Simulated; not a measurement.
# Phonons of ZrO2 (Cubic zirconia, Fm-3m) against volume, part 2 of 3

Wanted: Grüneisen parameters and pressure coefficients of the modes of ZrO2 (Cubic zirconia, Fm-3m).

DFT LDA, scalar-relativistic, plane waves, PAW; PAW set soft_1.

So far. Step 3 (Tight relaxation): The forces vanish by symmetry and the pressure is -0.004 GPa, within the tolerances set. The cell now holds 10.58 Å³/atom.

The database entry behind the starting cell differs from later determinations by our own check (about 0.5 % short), so it need not match the best structure at ambient conditions.

### 4. Zone-centre response at rest

The modes at rest are the reference of the series, and the response to a field gives the dielectric tensor and the Born charges.

input.yaml reads:

```yaml
crystal:
  lattice:
    - [0.0, 2.5132368692, 2.5132368692]
    - [2.5132368692, 0.0, 2.5132368692]
    - [2.5132368692, 2.5132368692, 0.0]
  atoms:
    - { symbol: O, position: [0.25, 0.25, 0.25] }
    - { symbol: O, position: [0.75, 0.75, 0.75] }
    - { symbol: Zr, position: [0.0, 0.0, 0.0] }
kpoints:
  mp_grid: { grid: [8, 8, 8] }
hamiltonian:
  xc: lda
  pseudopotentials: { kind: paw, paw: { folder: soft_1 }, xc_functional: pbe }
scf:
  occupations: { method: fixed }
output:
  eigenvalues: true
phonons:
  method: dfpt
  dielectric: true
  rigid_motions: translations
  raman: true
```

Started as:

```
> dft run input.yaml --threads 4 --pin off --max-ram 10240MiB --backend cpu --events-out ev --progress --plain --runs-dir out
```

Numbers of over 12 decimals in the logs are rounded to 6 here.

What it wrote:

```text
[...]
Crystal: 3 atoms, lattice volume = 31.749 Å³
Basis set: ecut = 420 eV, 609 PW (Γ), exchange–correlation on 48×48×48 points (8 copies of the dense FFT grid, shifted against one another)
Bands: 16, of which v1, the nominal top of the filled ones, is band 12 counted from 1 (11 counted from 0)
Symmetry: 48 space group operations
k-points: 95 of 512 (irreducible under 4 space group operations, time reversal used)
[...]
SCF iter   1: F=—  HF=-5193.751753 eV  |F-HF|=—  |Δ(HF+E_count)|=         —  Δρ=5.61e-2  dr2=9.29e-1  ethr=3.10e-3  ⟨swp⟩=4.0  Hψ=6721  notcnv=0  defer=190
[...]
SCF iter   9: F=-5193.579285 eV  HF=-5193.579285 eV  |F-HF|=8.19e-12  |Δ(HF+E_count)|=  4.93e-10  Δρ=1.51e-7  dr2=8.24e-12  ethr=1.00e-12  ⟨swp⟩=7.0  Hψ=9983  notcnv=0
SCF 1 converged in 9 iterations: F = -5193.579285 eV  dr2 = 8.24e-12
[...]
DFPT response loops at Γ: preconditioner auto → none (the input reference at scf.mixing.eps_inf says where Resta's filter doesn't serve); β = 0.50; Broyden in place of MSR1
── the response to a field inside a basis, on 10×10×10 k-points: an SCF that follows is theirs, and a resumed run solves both again ──
Bands: 13, of which v1, the nominal top of the filled ones, is band 12 counted from 1 (11 counted from 0)
k-points: 110 of 1000 (irreducible under 12 space group operations)
[...]
Eigensolver: Dense (110 Hₖ)
SCF iter   1: F=—  HF=-5193.582361 eV  |F-HF|=—  |Δ(HF+E_count)|=         —  Δρ=6.78e-4  dr2=2.18e-5  ethr=1.00e-1
[...]
SCF iter   6: F=-5193.582355 eV  HF=-5193.582355 eV  |F-HF|=9.09e-13  |Δ(HF+E_count)|=  7.73e-11  Δρ=7.94e-8  dr2=6.64e-13  ethr=2.82e-12
SCF 1 converged in 6 iterations: F = -5193.582355 eV  dr2 = 6.64e-13
[...]
SCF converged after 9 iterations
Free energy (F): -5193.579285 eV
[...]
Internal energy: -5193.579285 eV  (E = F + TS)
E sigma→0 (E₀):  -5193.579285 eV
Fermi energy:    12.358904 eV
[...]
--- Band table (eV; the first three rows and the last of 95) ---
  k-point 0: bands = [... 8 lower, 6.8559, 11.8030, 11.8030, 11.8030, 15.7098, 15.7098, 19.0098, 22.2153]
  k-point 1: bands = [... 8 lower, 7.3149, 11.4274, 11.5001, 11.5001, 16.0287, 16.0287, 19.4762, 21.6399]
  k-point 2: bands = [... 8 lower, 8.3771, 10.6801, 10.9870, 10.9870, 16.4817, 16.4817, 19.3484, 21.4990]
  k-point 94: bands = [... 8 lower, 9.8958, 9.8958, 10.9221, 12.1445, 16.8666, 17.0417, 19.0002, 19.0002]
--- Phonons (Γ-DFPT): 2 representative perturbations + reference, on 95 of 512 k-points (Σ response iterations 6) ---
  k mesh reduced under 4 symmetry operations, with k and −k counted as one. Each operation leaves every solved perturbation unchanged. A smaller set is not considered because the run solves the response to a homogeneous field
  ASR residual: 1.072e-4 → 0.000e0 eV/Å²; symmetrization residual: 1.066e-6 eV/Å²
  ASR residual per site (eV/Å²): 3.16e-5 3.16e-5 1.07e-4
  Γ frequencies (cm⁻¹): 0.00 0.00 0.00 262.41 262.41 262.41 580.30 580.30 580.30
  ε∞ (high-frequency dielectric tensor):
        5.801390    -0.000000     0.000000
        0.000000     5.801390     0.000000
        0.000000     0.000000     5.801390
  ε⁰ (static dielectric tensor: ions relaxed, cell fixed):
       37.142150     0.000000    -0.000000
        0.000000    37.142150    -0.000000
       -0.000000    -0.000000    37.142150
  ε⁰ − ε∞ (ionic part):
       31.340760     0.000000    -0.000000
        0.000000    31.340760    -0.000000
       -0.000000    -0.000000    31.340760
  softest optical mode at Γ: 262.41 cm⁻¹; the repairs (sum rule, projections) moved no ω² at Γ by more than (0.84 cm⁻¹)²
  Born effective charges Z* (e; rows j = field, columns β = displacement):
    site 0:
        -2.87166   -0.00000   -0.00000
        -0.00000   -2.87166   -0.00000
         0.00000   -0.00000   -2.87166
    site 1:
        -2.87166    0.00000   -0.00000
         0.00000   -2.87166    0.00000
        -0.00000   -0.00000   -2.87166
    site 2:
         5.74332   -0.00000    0.00000
         0.00000    5.74332   -0.00000
        -0.00000    0.00000    5.74332
  Z* charge neutrality: 2.215e-6 e pre-enforcement
  k-mesh period / interband length: 28.4 Å / 1.39 Å = 20.53 at k = (0.0000, 0.0000, 0.0000), direct gap 3.907 eV — 14 or more, which is no proof of convergence
  Raman tensors (in the event stream and the table raman_tensors.tsv): an entry may err by 4.8e-3 Å², one of the second-order susceptibility by 6.7e-20 pm/V (basis, points and sum rule); their sum over the sites missed zero by 4.441e-16 Å² ahead of its enforcement
  optical modes at Γ without the LO–TO term, one row a degenerate level:
      ω (cm⁻¹)  modes    IR ((D/Å)²/amu)  static Raman (Å⁴/amu)  depolarisation
        262.41      3            96.3759                 0.0000               —
        580.30      3             0.0000               101.5374           0.750
  optical modes at Γ + LO–TO along q̂ = [1.0000, 0.0000, 0.0000]:
      ω (cm⁻¹)  modes    IR ((D/Å)²/amu)  static Raman (Å⁴/amu)  depolarisation
        262.41      2            64.2506                 0.0000               —
        580.30      3             0.0000               101.5374           0.750
        663.97      1            32.1253                 0.0000               —
  optical modes at Γ + LO–TO along q̂ = [0.0000, 1.0000, 0.0000]:
      ω (cm⁻¹)  modes    IR ((D/Å)²/amu)  static Raman (Å⁴/amu)  depolarisation
        262.41      2            64.2506                 0.0000               —
        580.30      3             0.0000               101.5374           0.750
        663.97      1            32.1253                 0.0000               —
  optical modes at Γ + LO–TO along q̂ = [0.0000, 0.0000, 1.0000]:
      ω (cm⁻¹)  modes    IR ((D/Å)²/amu)  static Raman (Å⁴/amu)  depolarisation
        262.41      2            64.2506                 0.0000               —
        580.30      3             0.0000               101.5374           0.750
        663.97      1            32.1253                 0.0000               —
```

The job ended after 2.3 min (4 threads of Arm Neoverse N1, shared host; peak memory 0.93 GiB; 8.9 min of CPU time).

This step gave:

```yaml
sum_rule_residual_before_enforcement: 1.07e-4 eV/Å²
miss_of_the_charge_sum_rule: 2.22e-6 e
point_group: m-3m
highest_optical_mode_at_the_zone_centre_no_lo_to_term: 580.3 cm⁻¹
lowest_optical_zone_centre_mode: 262.4 cm⁻¹
mean_high_frequency_dielectric_constant: 5.801
largest_born_charge_third_of_the_trace: 5.743 e
mean_static_dielectric_constant: 37.14
top_of_the_zone_centre_spectrum_with_the_field: 664.0 cm⁻¹
```

Without the LO-TO term. Patterns of degenerate modes are one choice out of their space. The modes at Γ (shares of kinetic energy by element, %):

```
mode  frequency (cm⁻¹)  symmetry  O %  Zr %
   1               0.0  acoustic   26    74
   2               0.0  acoustic   26    74
   3               0.0  acoustic   26    74
   4             262.4       T1u   74    26
   5             262.4       T1u   74    26
   6             262.4       T1u   74    26
   7             580.3       T2g  100     0
   8             580.3       T2g  100     0
   9             580.3       T2g  100     0
```

Displacements in mode 4 (262.4 cm⁻¹), the largest set to 1:
```
O1   0.20  1.00  0.26
O2   0.20  1.00  0.26
Zr3 -0.07 -0.35 -0.09
```

Displacements in mode 8 (580.3 cm⁻¹), the largest set to 1:
```
O1   0.00 -0.03  1.00
O2   0.00  0.03 -1.00
Zr3  0.00  0.00  0.00
```

Optical modes at the zone centre, without and with the macroscopic field of the longitudinal modes; each column is sorted by frequency, so a row need not hold one and the same mode. Modes with and without the field, by row:

```
rank among optical modes  no field (cm⁻¹)  q along (1, 0, 0) (cm⁻¹)
                       1            262.4                     262.4
                       2            262.4                     262.4
                       3            262.4                     580.3
                       4            580.3                     580.3
                       5            580.3                     580.3
                       6            580.3                       664
```

Born charge (rows field, columns displacement) (e), principal values of the symmetric part by kind of site:

```csv
atom,atoms with these values,low,middle,high,mean
O1,2,-2.87,-2.87,-2.87,-2.87
Zr3,1,5.74,5.74,5.74,5.74
```

In full for O1:

```
-2.87  0.00  0.00
 0.00 -2.87  0.00
 0.00  0.00 -2.87
```

High-frequency dielectric tensor:

```
5.80 0.00 0.00
0.00 5.80 0.00
0.00 0.00 5.80
```

Static dielectric tensor (ions relaxed, fixed cell):

```
37.14  0.00  0.00
 0.00 37.14  0.00
 0.00  0.00 37.14
```

Transverse modes. Lines of the infrared spectrum (strongest = 100):

```
position (cm⁻¹)  label  relative intensity
            262    T1u                 100
            580    T2g                 0.0
```

Activity x (w_L - w)^4 (n + 1)/w, 532 nm, 300 K; modes without the macroscopic field alone. Raman lines, with heights relative to the strongest:

```
position (cm⁻¹)  label  relative intensity
            262    T1u                 0.0
            580    T2g                 100
```

Before it was imposed, the acoustic sum rule was missed by 1.1e-4 eV/Å² and the charge sum rule by 2.2e-6 e. Small misses are needed for a sound result but don't prove that mesh and cutoff are converged. The lowest optical mode is real, 262 cm⁻¹.

### 5. Ground state of a member: 1.06 times the volume at rest

The cell is set to 1.06 times the volume at rest; symmetry leaves nothing else free, so this is a single point.

input.yaml, the sections that differ from step 4:

```yaml
crystal:
  lattice:
    - [0.0, 2.5625285376, 2.5625285376]
    - [2.5625285376, 0.0, 2.5625285376]
    - [2.5625285376, 2.5625285376, 0.0]
  atoms:
    - { symbol: O, position: [0.25, 0.25, 0.25] }
    - { symbol: O, position: [0.75, 0.75, 0.75] }
    - { symbol: Zr, position: [0.0, 0.0, 0.0] }
output:
  forces: true
  stress: true
  eigenvalues: true
# kpoints, hamiltonian, scf: as in step 4
# phonons: removed
```

What it wrote:

```text
[...]
Crystal: 3 atoms, lattice volume = 33.654 Å³
Basis set: ecut = 420 eV, 645 PW (Γ)
Bands: 16, of which v1, the nominal top of the filled ones, is band 12 counted from 1 (11 counted from 0)
Symmetry: 48 space group operations
[...]
k-points: 29 of 512
[...]
SCF iter   1: F=—  HF=-5193.612384 eV  |F-HF|=—  |Δ(HF+E_count)|=         —  Δρ=5.09e-2  dr2=7.70e-1  ethr=3.10e-3  ⟨swp⟩=4.0  Hψ=2046  notcnv=0  defer=58
[...]
SCF iter   7: F=-5193.492166 eV  HF=-5193.492166 eV  |F-HF|=7.63e-9  |Δ(HF+E_count)|=   4.15e-7  Δρ=8.71e-6  dr2=1.68e-8  ethr=4.17e-10  ⟨swp⟩=5.2  Hψ=2617  notcnv=0
SCF 1 converged in 7 iterations: F = -5193.492166 eV  dr2 = 1.68e-8
[...]
SCF converged after 7 iterations
Free energy (F): -5193.492166 eV
[...]
Internal energy: -5193.492166 eV  (E = F + TS)
E sigma→0 (E₀):  -5193.492166 eV
Fermi energy:    11.404146 eV
[...]
--- Stress (GPa, compression-positive) ---
      -13.939773      -0.000000       0.000000
        0.000000     -13.939773      -0.000000
        0.000000      -0.000000     -13.939773
  P = ⅓ Tr σ = -13.9398 GPa (-139.398 kbar)
--- Band table (eV; the first three rows and the last of 29) ---
  k-point 0: bands = [... 8 lower, 6.2425, 10.8686, 10.8686, 10.8686, 14.5993, 14.5993, 17.6194, 20.5535]
  k-point 1: bands = [... 8 lower, 6.6534, 10.4956, 10.5881, 10.5881, 14.8830, 14.8830, 18.0960, 20.0364]
  k-point 2: bands = [... 8 lower, 7.6194, 9.7565, 10.0992, 10.0992, 15.2867, 15.2867, 17.9921, 19.9146]
  k-point 28: bands = [... 8 lower, 9.0370, 9.0370, 10.0406, 11.2056, 15.6553, 15.7935, 17.5349, 17.5349]
```

It took 0.67 s on 4 threads; peak memory 0.28 GiB; 1.8 s of CPU time.

Numbers from this step:

| Item | Value |
| --- | --- |
| pressure | -13.94 GPa |
| gap on the k-mesh | 3.195 eV |
| volume per atom | 11.22 Å³ |

The forces vanish by symmetry, at a pressure of -13.94 GPa.

### 6. Zone-centre modes of the member: 1.06 times the volume at rest

The zone-centre modes follow for 1.06 times the volume at rest, with the response to a field.

Changes to input.yaml since step 5:

```diff
@@ -17,4 +17,6 @@
 output:
-  forces: true
-  stress: true
   eigenvalues: true
+phonons:
+  method: dfpt
+  dielectric: true
+  rigid_motions: translations
```

What it wrote:

```text
[...]
Crystal: 3 atoms, lattice volume = 33.654 Å³
Basis set: ecut = 420 eV, 645 PW (Γ), exchange–correlation on 50×50×50 points (8 copies of the dense FFT grid, shifted against one another)
Bands: 16, of which v1, the nominal top of the filled ones, is band 12 counted from 1 (11 counted from 0)
Symmetry: 48 space group operations
k-points: 95 of 512 (irreducible under 4 space group operations, time reversal used)
[...]
SCF iter   1: F=—  HF=-5193.612411 eV  |F-HF|=—  |Δ(HF+E_count)|=         —  Δρ=5.09e-2  dr2=7.70e-1  ethr=3.10e-3  ⟨swp⟩=4.0  Hψ=6730  notcnv=0  defer=190
[...]
SCF iter   8: F=-5193.492167 eV  HF=-5193.492167 eV  |F-HF|=4.73e-11  |Δ(HF+E_count)|=   2.81e-9  Δρ=5.61e-7  dr2=7.54e-11  ethr=1.00e-12  ⟨swp⟩=6.4  Hψ=10281  notcnv=0
SCF 1 converged in 8 iterations: F = -5193.492167 eV  dr2 = 7.54e-11
[...]
SCF converged after 8 iterations
Free energy (F): -5193.492167 eV
[...]
Internal energy: -5193.492167 eV  (E = F + TS)
E sigma→0 (E₀):  -5193.492167 eV
Fermi energy:    11.404148 eV
[...]
--- Band table (eV; the first three rows and the last of 95) ---
  k-point 0: bands = [... 8 lower, 6.2424, 10.8686, 10.8686, 10.8686, 14.5992, 14.5992, 17.6194, 20.5534]
  k-point 1: bands = [... 8 lower, 6.6533, 10.4956, 10.5881, 10.5881, 14.8829, 14.8829, 18.0960, 20.0363]
  k-point 2: bands = [... 8 lower, 7.6194, 9.7565, 10.0992, 10.0992, 15.2866, 15.2866, 17.9921, 19.9145]
  k-point 94: bands = [... 8 lower, 9.0370, 9.0370, 10.0405, 11.2056, 15.6553, 15.7934, 17.5348, 17.5348]
[...]
ASR residual: 3.458e-4 → 0.000e0 eV/Å²; symmetrization residual: 1.057e-6 eV/Å²
  ASR residual per site (eV/Å²): 5.60e-5 5.60e-5 3.46e-4
  Γ frequencies (cm⁻¹): 0.00 0.00 0.00 193.29 193.29 193.29 530.43 530.43 530.43
  ε∞ (high-frequency dielectric tensor):
        5.872034    -0.000000     0.000000
        0.000000     5.872034     0.000000
        0.000000     0.000000     5.872034
  ε⁰ (static dielectric tensor: ions relaxed, cell fixed):
       60.119045     0.000000     0.000000
        0.000000    60.119045     0.000000
        0.000000     0.000000    60.119045
  ε⁰ − ε∞ (ionic part):
       54.247012     0.000000     0.000000
        0.000000    54.247012     0.000000
        0.000000     0.000000    54.247012
[...]
Born effective charges Z* (e; rows j = field, columns β = displacement):
    site 0:
        -2.86518    0.00000   -0.00000
        -0.00000   -2.86518    0.00000
        -0.00000   -0.00000   -2.86518
    site 1:
        -2.86518   -0.00000    0.00000
         0.00000   -2.86518   -0.00000
         0.00000   -0.00000   -2.86518
    site 2:
         5.73037   -0.00000    0.00000
         0.00000    5.73037   -0.00000
        -0.00000    0.00000    5.73037
  Z* charge neutrality: 1.884e-6 e pre-enforcement
[...]
optical modes at Γ without the LO–TO term, one row a degenerate level:
      ω (cm⁻¹)  modes    IR ((D/Å)²/amu)
        193.29      3            95.9416
        530.43      3             0.0000
  optical modes at Γ + LO–TO along q̂ = [1.0000, 0.0000, 0.0000]:
      ω (cm⁻¹)  modes    IR ((D/Å)²/amu)
        193.29      2            63.9611
        530.43      3             0.0000
        618.48      1            31.9805
  optical modes at Γ + LO–TO along q̂ = [0.0000, 1.0000, 0.0000]:
      ω (cm⁻¹)  modes    IR ((D/Å)²/amu)
        193.29      2            63.9611
        530.43      3             0.0000
        618.48      1            31.9805
  optical modes at Γ + LO–TO along q̂ = [0.0000, 0.0000, 1.0000]:
      ω (cm⁻¹)  modes    IR ((D/Å)²/amu)
        193.29      2            63.9611
        530.43      3             0.0000
        618.48      1            31.9805
```

Wall time 12 s (4 threads); peak memory 0.47 GiB; 44 s of CPU time.

Numbers from this step:

```yaml
sum_rule_residual_before_enforcement: 3.46e-4 eV/Å²
miss_of_the_charge_sum_rule: 1.88e-6 e
highest_optical_mode_at_the_zone_centre_no_lo_to_term: 530.4 cm⁻¹
lowest_optical_zone_centre_mode: 193.3 cm⁻¹
mean_high_frequency_dielectric_constant: 5.872
largest_born_charge_third_of_the_trace: 5.730 e
mean_static_dielectric_constant: 60.12
top_of_the_zone_centre_spectrum_with_the_field: 618.5 cm⁻¹
```

Without the LO-TO term. Patterns of degenerate modes are one choice out of their space. Modes at Γ, with each element's share of the kinetic energy:

```csv
mode,frequency (cm⁻¹),symmetry,O %,Zr %
1,0.0,acoustic,26,74
2,0.0,acoustic,26,74
3,0.0,acoustic,26,74
4,193.3,T1u,74,26
5,193.3,T1u,74,26
6,193.3,T1u,74,26
7,530.4,T2g,100,0
8,530.4,T2g,100,0
9,530.4,T2g,100,0
```

Displacements in mode 4 (193.3 cm⁻¹), the largest set to 1:
```
O1   0.00  1.00  0.57
O2   0.00  1.00  0.57
Zr3  0.00 -0.35 -0.20
```

Displacements in mode 9 (530.4 cm⁻¹), the largest set to 1:
```
O1   0.00  0.35  1.00
O2   0.00 -0.35 -1.00
Zr3  0.00  0.00  0.00
```

Transverse modes. Lines of the infrared spectrum (strongest = 100):

| position (cm⁻¹) | label | relative intensity |
| --- | --- | --- |
| 193 | T1u | 100 |
| 530 | T2g | 0.0 |

Without the LO-TO term the lowest optical mode is real, 193 cm⁻¹, and the highest lies at 530.4 cm⁻¹.

For the highest optical mode at the zone centre (no LO-TO term), step 4 gave 580 cm⁻¹; this run, with volume ratio 1.06, gives 530 cm⁻¹ (-9 %).

### 7. Ground state of a member: 0.9 times the volume at rest

The cell is set to 0.9 times the volume at rest; symmetry leaves nothing else free, so this is a single point.

input.yaml, the sections that differ from step 6:

```yaml
crystal:
  lattice:
    - [0.0, 2.4265035182, 2.4265035182]
    - [2.4265035182, 0.0, 2.4265035182]
    - [2.4265035182, 2.4265035182, 0.0]
  atoms:
    - { symbol: O, position: [0.25, 0.25, 0.25] }
    - { symbol: O, position: [0.75, 0.75, 0.75] }
    - { symbol: Zr, position: [0.0, 0.0, 0.0] }
output:
  forces: true
  stress: true
  eigenvalues: true
# kpoints, hamiltonian, scf: as in step 6
# phonons: removed
```

What it wrote:

```text
[...]
Crystal: 3 atoms, lattice volume = 28.574 Å³
Basis set: ecut = 420 eV, 537 PW (Γ)
Bands: 16, of which v1, the nominal top of the filled ones, is band 12 counted from 1 (11 counted from 0)
Symmetry: 48 space group operations
[...]
k-points: 29 of 512
[...]
--- Band table (eV; the first three rows and the last of 29) ---
  k-point 0: bands = [... 8 lower, 8.0415, 13.6162, 13.6162, 13.6162, 17.8281, 17.8281, 21.6617, 25.4485]
  k-point 1: bands = [... 8 lower, 8.6023, 13.2397, 13.2703, 13.2703, 18.2221, 18.2221, 22.1031, 24.7436]
  k-point 2: bands = [... 8 lower, 9.8648, 12.4874, 12.7136, 12.7136, 18.7786, 18.7786, 21.9076, 24.5634]
  k-point 28: bands = [... 8 lower, 11.5893, 11.5893, 12.6303, 13.9637, 19.1984, 19.4436, 21.8443, 21.8443]
[key lines of the parts left out:]
SCF converged after 7 iterations
Free energy (F): -5193.258235 eV
Fermi energy:    14.214967 eV
P = ⅓ Tr σ = 35.4673 GPa (354.673 kbar)
```

Run time: 0.62 s. Hardware: 4 threads; peak memory 0.27 GiB; 1.6 s of CPU time.

Numbers from this step:

| Item | Value |
| --- | --- |
| pressure | 35.47 GPa |
| gap on the k-mesh | 3.613 eV |
| volume per atom | 9.525 Å³ |

The forces vanish by symmetry, at a pressure of 35.47 GPa.

(Part 2 of 3 ends here.)

[Logs are printed without paths, hosts, clocks, repeated set-up lines and the standing remarks that a program may print on its own settings, such as how far it seeks lower states.]

[Hosts, paths, dates, database ids (printed as entryN), source tags and the programs' standing remarks are cut or masked in the printed files.]
